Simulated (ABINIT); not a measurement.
# W (Tungsten): phonons and their coupling to the electrons, part 3 of 5

Aim: phonons of metallic W (Tungsten) and how strongly they couple to the electrons.

ABINIT 10.8.3; DFT LDA, scalar-relativistic, plane waves, PseudoDojo norm-conserving pseudopotentials.

So far. Step 3 (Relaxation): The volume changes by -3.1 % in this run and stands -3.1 % from the first cell. Step 4 (Ground state): The cell stands at -0.82 GPa: the relaxation ran with a smoothed and higher cutoff, and the difference is a stress of the finite basis. The relaxed cell has a = 3.132 Å (conventional setting).

**7. Interpolated phonon bands**

anaddb transforms the dynamical matrices to force constants and back along the path; points of the mesh come back as solved, but for the sum rule and, in polar crystals, the LO-TO term at Γ; the rest is interpolation.

File anaddb.abi:

```
ddb_filepath "all_DDB"
output_file "anaddb.abo"
outdata_prefix "anaddb"
ifcflag 1
ngqpt 4 4 4
nqshft 1
q1shft 0.0 0.0 0.0
asr 1
chneut 0
dipdip 0
dipquad 0
quadquad 0
enunit 0
eivec 0
nph1l 62
qph1l 
    0.0 0.0 0.0 1.0
    0.05 -0.05 0.05 1.0
    0.1 -0.1 0.1 1.0
    0.15 -0.15 0.15 1.0
    0.2 -0.2 0.2 1.0
    0.25 -0.25 0.25 1.0
    0.3 -0.3 0.3 1.0
    0.35 -0.35 0.35 1.0
    0.4 -0.4 0.4 1.0
    0.45 -0.45 0.45 1.0
    0.5 -0.5 0.5 1.0
    0.45 -0.45 0.5 1.0
    0.4 -0.4 0.5 1.0
    0.35 -0.35 0.5 1.0
    0.3 -0.3 0.5 1.0
    0.25 -0.25 0.5 1.0
    0.2 -0.2 0.5 1.0
    0.15 -0.15 0.5 1.0
    0.1 -0.1 0.5 1.0
    0.05 -0.05 0.5 1.0
    0.0 0.0 0.5 1.0
    0.0 0.0 0.45 1.0
    0.0 0.0 0.4 1.0
    0.0 0.0 0.35 1.0
    0.0 0.0 0.3 1.0
    0.0 0.0 0.25 1.0
    0.0 0.0 0.2 1.0
    0.0 0.0 0.15 1.0
    0.0 0.0 0.1 1.0
    0.0 0.0 0.05 1.0
    0.0 0.0 0.0 1.0
    0.025 0.025 0.025 1.0
    0.05 0.05 0.05 1.0
    0.075 0.075 0.075 1.0
    0.1 0.1 0.1 1.0
    0.125 0.125 0.125 1.0
    0.15 0.15 0.15 1.0
    0.175 0.175 0.175 1.0
    0.2 0.2 0.2 1.0
    0.225 0.225 0.225 1.0
    0.25 0.25 0.25 1.0
    0.275 0.175 0.275 1.0
    0.3 0.1 0.3 1.0
    0.325 0.025 0.325 1.0
    0.35 -0.05 0.35 1.0
    0.375 -0.125 0.375 1.0
    0.4 -0.2 0.4 1.0
    0.425 -0.275 0.425 1.0
    0.45 -0.35 0.45 1.0
    0.475 -0.425 0.475 1.0
    0.5 -0.5 0.5 1.0
    0.25 0.25 0.25 1.0
    0.225 0.225 0.275 1.0
    0.2 0.2 0.3 1.0
    0.175 0.175 0.325 1.0
    0.15 0.15 0.35 1.0
    0.125 0.125 0.375 1.0
    0.1 0.1 0.4 1.0
    0.075 0.075 0.425 1.0
    0.05 0.05 0.45 1.0
    0.025 0.025 0.475 1.0
    0.0 0.0 0.5 1.0
```

File mrgddb.in:

```
all_DDB
merged
8
dfpt_gammao_DDB
dfpt_qo_DS1_DDB
dfpt_qo_DS2_DDB
dfpt_qo_DS3_DDB
dfpt_qo_DS4_DDB
dfpt_qo_DS5_DDB
dfpt_qo_DS6_DDB
dfpt_qo_DS7_DDB
```

The run is started by

```
> mrgddb < mrgddb.in > mrgddb.log
> OMP_NUM_THREADS=1 anaddb anaddb.abi > anaddb.log
```

Numbers of over 12 decimals in the logs are rounded to 6 here.

anaddb.abo, the main output file:

```text
[banners, grids, parts of the stress and lines that vanish by symmetry left out]
-outvars_anaddb: echo values of input variables ----------------------

 Flags :
[...]
Phonon wavevector (reduced coordinates) :  0.00000  0.00000  0.00000
 Phonon energies in Hartree :
[...]
Phonon frequencies in cm-1    :
-  0.000000E+00  0.000000E+00  0.000000E+00
[...]
Phonon wavevector (reduced coordinates) :  0.05000 -0.05000  0.05000
 Phonon energies in Hartree :
[...]
Phonon frequencies in cm-1    :
-  3.187546E+01  3.187546E+01  5.136041E+01
[...]
Phonon wavevector (reduced coordinates) :  0.10000 -0.10000  0.10000
 Phonon energies in Hartree :
[...]
Phonon frequencies in cm-1    :
-  6.145240E+01  6.145240E+01  9.887230E+01
[...]
Phonon wavevector (reduced coordinates) :  0.15000 -0.15000  0.15000
 Phonon energies in Hartree :
[...]
Phonon frequencies in cm-1    :
-  8.730836E+01  8.730836E+01  1.401280E+02
  Phonon wavevector (reduced coordinates) :  0.20000 -0.20000  0.20000
 Phonon energies in Hartree :
[...]
Phonon frequencies in cm-1    :
-  1.093006E+02  1.093006E+02  1.740675E+02
  Phonon wavevector (reduced coordinates) :  0.25000 -0.25000  0.25000
 Phonon energies in Hartree :
[...]
Phonon frequencies in cm-1    :
-  1.282316E+02  1.282316E+02  1.994431E+02
  Phonon wavevector (reduced coordinates) :  0.30000 -0.30000  0.30000
 Phonon energies in Hartree :
[...]
Phonon frequencies in cm-1    :
-  1.449594E+02  1.449594E+02  2.138367E+02
  Phonon wavevector (reduced coordinates) :  0.35000 -0.35000  0.35000
 Phonon energies in Hartree :
[...]
Phonon frequencies in cm-1    :
-  1.595964E+02  1.595964E+02  2.150301E+02
  Phonon wavevector (reduced coordinates) :  0.40000 -0.40000  0.40000
 Phonon energies in Hartree :
[...]
Phonon frequencies in cm-1    :
-  1.713696E+02  1.713696E+02  2.042717E+02
  Phonon wavevector (reduced coordinates) :  0.45000 -0.45000  0.45000
 Phonon energies in Hartree :
[...]
Phonon frequencies in cm-1    :
-  1.790955E+02  1.790955E+02  1.891125E+02
  Phonon wavevector (reduced coordinates) :  0.50000 -0.50000  0.50000
 Phonon energies in Hartree :
[...]
Phonon frequencies in cm-1    :
-  1.817941E+02  1.817941E+02  1.817941E+02
  Phonon wavevector (reduced coordinates) :  0.45000 -0.45000  0.50000
 Phonon energies in Hartree :
[...]
Phonon frequencies in cm-1    :
-  1.804478E+02  1.829332E+02  1.832229E+02
  Phonon wavevector (reduced coordinates) :  0.40000 -0.40000  0.50000
 Phonon energies in Hartree :
[...]
Phonon frequencies in cm-1    :
-  1.766257E+02  1.856915E+02  1.872391E+02
  Phonon wavevector (reduced coordinates) :  0.35000 -0.35000  0.50000
 Phonon energies in Hartree :
[...]
Phonon frequencies in cm-1    :
-  1.708977E+02  1.884335E+02  1.931366E+02
[...]
Phonon wavevector (reduced coordinates) :  0.17500  0.17500  0.32500
 Phonon energies in Hartree :
[...]
Phonon frequencies in cm-1    :
-  1.698765E+02  1.749410E+02  1.939665E+02
  Phonon wavevector (reduced coordinates) :  0.15000  0.15000  0.35000
 Phonon energies in Hartree :
[...]
Phonon frequencies in cm-1    :
-  1.667539E+02  1.704861E+02  2.000829E+02
  Phonon wavevector (reduced coordinates) :  0.12500  0.12500  0.37500
 Phonon energies in Hartree :
[...]
Phonon frequencies in cm-1    :
-  1.635298E+02  1.641870E+02  2.064495E+02
  Phonon wavevector (reduced coordinates) :  0.10000  0.10000  0.40000
 Phonon energies in Hartree :
[...]
Phonon frequencies in cm-1    :
-  1.562890E+02  1.603069E+02  2.126174E+02
  Phonon wavevector (reduced coordinates) :  0.07500  0.07500  0.42500
 Phonon energies in Hartree :
[...]
Phonon frequencies in cm-1    :
-  1.475804E+02  1.573115E+02  2.180895E+02
  Phonon wavevector (reduced coordinates) :  0.05000  0.05000  0.45000
 Phonon energies in Hartree :
[...]
Phonon frequencies in cm-1    :
-  1.394091E+02  1.548452E+02  2.223928E+02
  Phonon wavevector (reduced coordinates) :  0.02500  0.02500  0.47500
 Phonon energies in Hartree :
[...]
Phonon frequencies in cm-1    :
-  1.334727E+02  1.532126E+02  2.251422E+02
  Phonon wavevector (reduced coordinates) :  0.00000  0.00000  0.50000
 Phonon energies in Hartree :
[...]
Phonon frequencies in cm-1    :
-  1.312862E+02  1.526405E+02  2.260875E+02
-
```

Wall time 0.68 s (1 thread of Intel Xeon Platinum 8375C at 2.90GHz (Ice Lake), shared host).

Read from the output:

```
lowest frequency on the path : 0 cm⁻¹
```

Anaddb. Phonon branches along the path, in cm⁻¹:

```csv
point,branch 1,branch 2,branch 3
Γ,0,0,0
halfway,128,128,199
H,182,182,182
halfway,157,187,207
N,131,153,226
halfway,100,102,164
Γ,0,0,0
halfway,133,133,172
P,180,180,180
halfway,172,195,195
H,182,182,182
jump to P,180,180,180
halfway,164,164,206
N,131,153,226
```

The phonon branches as a text plot (rows in cm⁻¹):

```
    221 |                  ****                                **
    212 |       **        *    *                              *
    203 |     **  *     **      *                            *
    193 |          *   **                    **   *****     *
    184 |          ***** **                 *  ***     *****
    174 |    *    *   **                   *  ** *   **    ***
    165 |               *  *     *           *    ***        **
    155 |        *       *  **            * *                 ***
    146 |       *         *   **
    137 |   *              **   * *        *                   **
    127 |     **             ***         *
    118 |                       *
    108 |    *                     *      *
     99 |  *                     *
     89 |   *                           *
     80 |                         *      *
     71 |                           *
     61 |  *                       *
     52 | *                             *
     42 |                           *  *
     33 | *                          *
     24 |                            * *
     14 |
      5 |*                            *
         Γ           H       N        Γ         P        H|P    N
```

All branches are real along the path.

**8. Density of states**

Sums over the zone need many more wavevectors than were solved, so the interpolation is sampled on a dense mesh.

File anaddb.abi:

```
ddb_filepath "all_DDB"
output_file "anaddb.abo"
outdata_prefix "anaddb"
ifcflag 1
ngqpt 4 4 4
nqshft 1
q1shft 0.0 0.0 0.0
asr 1
chneut 0
dipdip 0
dipquad 0
quadquad 0
prtdos 2
ng2qpt 20 20 20
dosdeltae 4.5563e-06
ntemper 11
temperinc 100.0
tempermin 0.0
```

The run is started by

```
> OMP_NUM_THREADS=1 anaddb anaddb.abi > anaddb.log
```

anaddb.abo, the main output file:

```text
[banners, grids, parts of the stress and lines that vanish by symmetry left out]
-outvars_anaddb: echo values of input variables ----------------------

 Flags :
     ifcflag         1
 Miscellaneous information :
         asr         1
      chneut         0
 Interatomic Force Constants Inputs :
      dipdip         0
     dipquad         0
    quadquad         0
      ifcana         0
      ifcout         0
 Description of grid 1 :
        brav         1
       ngqpt         4         4         4
      nqshft         1
      q1shft
                     0.00000000E+00  0.00000000E+00  0.00000000E+00
 Phonon DOS information :
   dosdeltae  4.55630000E-06
    dossmear  4.55633525E-06
 Description of grid 2 (Fourier interp. or BZ sampling):
      ng2qpt        20        20        20
      ngrids         4
      q2shft         0.00000000E+00  0.00000000E+00  0.00000000E+00

================================================================================

 read the DDB information and perform some checks

  ==== Info on the Cryst% object ====
 Real(R)+Recip(G) space primitive vectors, cartesian coordinates (Bohr,Bohr^-1):
 R(1)= -2.9591061  2.9591061  2.9591061  G(1)=  0.0000000  0.1689699  0.1689699
 R(2)=  2.9591061 -2.9591061  2.9591061  G(2)=  0.1689699  0.0000000  0.1689699
 R(3)=  2.9591061  2.9591061 -2.9591061  G(3)=  0.1689699  0.1689699  0.0000000
 Unit cell volume ucvol=  1.0364338E+02 bohr^3
 Angles (23,13,12)=  1.09471221E+02  1.09471221E+02  1.09471221E+02 degrees
 Time-reversal symmetry is present
 Reduced atomic positions [iatom, xred, symbol]:
    1)    0.0000000  0.0000000  0.0000000   W

 DDB file with 8 blocks has been read.

================================================================================

 Calculation of the interatomic forces

       Homogeneous q point set in the B.Z.
 Grid q points  :       64
  1)   0.00000000E+00  0.00000000E+00  0.00000000E+00
  2)   2.50000000E-01  0.00000000E+00  0.00000000E+00
  3)   5.00000000E-01  0.00000000E+00  0.00000000E+00
  4)  -2.50000000E-01  0.00000000E+00  0.00000000E+00
  5)   0.00000000E+00  2.50000000E-01  0.00000000E+00
  6)   2.50000000E-01  2.50000000E-01  0.00000000E+00
  7)   5.00000000E-01  2.50000000E-01  0.00000000E+00
  8)  -2.50000000E-01  2.50000000E-01  0.00000000E+00
  9)   0.00000000E+00  5.00000000E-01  0.00000000E+00
 10)   2.50000000E-01  5.00000000E-01  0.00000000E+00
 11)   5.00000000E-01  5.00000000E-01  0.00000000E+00
 12)  -2.50000000E-01  5.00000000E-01  0.00000000E+00
 13)   0.00000000E+00 -2.50000000E-01  0.00000000E+00
 14)   2.50000000E-01 -2.50000000E-01  0.00000000E+00
[...]
58)   2.50000000E-01  5.00000000E-01 -2.50000000E-01
 59)   5.00000000E-01  5.00000000E-01 -2.50000000E-01
 60)  -2.50000000E-01  5.00000000E-01 -2.50000000E-01
 61)   0.00000000E+00 -2.50000000E-01 -2.50000000E-01
 62)   2.50000000E-01 -2.50000000E-01 -2.50000000E-01
 63)   5.00000000E-01 -2.50000000E-01 -2.50000000E-01
 64)  -2.50000000E-01 -2.50000000E-01 -2.50000000E-01

 The interatomic forces have been obtained

================================================================================

 Calculation of phonon density of states

 Average speed of sound partial sums:     0.1537654395E-02 (at units)
-                                   =           3.3639 [km/s]

 Debye frequency from partial sums:     0.1275934951E-02 (Ha)
-                                 =     0.8395248682E+01 (THz)
-Debye temperature from partial sums:     0.4029083909E+03 (K)

 Average speed of sound:     0.1643731145E-02 (at units)
-                      =           3.5960 [km/s]

 Debye frequency from DOS:     0.1363956703E-02 (Ha)
-                        =     0.8974403984E+01 (THz)
-Debye temperature from DOS:     0.4307034616E+03 (K)

-
```

Elapsed: 0.84 s, on 1 thread.

Read from the output:

| Item | Value |
| --- | --- |
| share of modes beyond 3i cm⁻¹ on the dense interpolated mesh | 0 |
| zero-point energy per atom | 30.1 meV |
| heat capacity at 300 K | 23.68 J/(mol atoms K) |
| vibrational entropy at 300 K | 32.68 J/(mol atoms K) |

Tetrahedra. Phonon density of states against wavenumber; read off at these points:

```csv
wavenumber (cm⁻¹),phonon density of states (1/cm⁻¹/cell)
0.0,0
10.0,2.0e-5
20.0,9.0e-5
30.0,3.6e-4
40.0,7.3e-4
50.0,0.00114
60.0,0.00174
70.0,0.00248
80.0,0.00347
90.0,0.0047
100.0,0.00635
110.0,0.0087
120.0,0.012
130.0,0.0187
140.0,0.0257
150.0,0.0313
160.0,0.0386
164.0,0.0405
170.0,0.0310
180.0,0.0258
190.0,0.0147
200.0,0.0256
210.0,0.0362
220.0,0.00932
230.0,0
```

Harmonic thermodynamic functions per atom, summed over the density of states scaled to three modes an atom; melting is ignored. Thermodynamic functions:

```csv
T (K),F_vib (meV/atom),S (J/mol-atom/K),C_V (J/mol-atom/K)
0,30.1,0,0
50,29.85,2.053,5.955
100,26.88,9.731,16.13
200,9.28,23.35,22.21
300,-20.03,32.68,23.68
400,-57.63,39.58,24.22
500,-101.6,45.02,24.48
600,-150.6,49.49,24.62
700,-203.9,53.29,24.7
800,-260.9,56.59,24.76
900,-321.1,59.51,24.8
1000,-384.2,62.13,24.82
```

At 300 K the heat capacity has reached 95 % of the Dulong-Petit value.

**9. Levels on a dense mesh**

The coupling is a sum over pairs of states at the Fermi level and needs a much denser mesh than the density does.

File nscf.abi:

```
# bands on a dense mesh
iscf -2
getden_filepath "gso_DEN"
tolwfr 1.0d-16
nbdbuf 2
prtwf 1

# basis, mesh and filling
ecut 29.0
ngkpt 24 24 24
nshiftk 1
shiftk 0.0 0.0 0.0
istwfk *1
occopt 7
tsmear 0.01
nband 13
nstep 100
diemac 1000000.0
prtebands 0
prtgsr 0

# cell and atoms
acell 3*1.0 Angstrom
rprim 
    -1.565891494 1.565891494 1.565891494
    1.565891494 -1.565891494 1.565891494
    1.565891494 1.565891494 -1.565891494
ntypat 1
znucl 74
natom 1
typat 1
xred 
    0.0 0.0 0.0
pp_dirpath "./pseudo"
pseudos "W.upf"
```

The run is started by

```
> OMP_NUM_THREADS=1 mpirun -n 4 abinit nscf.abi > nscf.log
```

nscf.abo, the main output file:

```text
[banners, grids, parts of the stress and lines that vanish by symmetry left out]
- input  file    -> nscf.abi
- output file    -> nscf.abo
- root for input  files -> nscfi
[...]
Symmetries : space group Im -3 m (#229); Bravais cI (body-center cubic)
[...]
mpw =         784          nfft =       19683          nkpt =         413
[...]
== DATASET  1 ==================================================================
[...]
cutoff_energies: {ecut:  29.0, pawecutdg:  -1.0, }
[...]
-outvars: echo values of variables after computation
            acell      1.8897261259E+00  1.8897261259E+00  1.8897261259E+00 Bohr
================================================================================
```

It took 26 s on 4 MPI ranks.

(Continued in part 4 of 5.)

[Host names and launcher messages were left out of these logs when they were recorded.]

[Logs are printed without paths, hosts, clocks, repeated set-up lines and the standing remarks that a program may print on its own settings, such as how far it seeks lower states.]

[Hosts, paths, dates, database ids (printed as entryN), source tags and the programs' standing remarks are cut or masked in the printed files.]
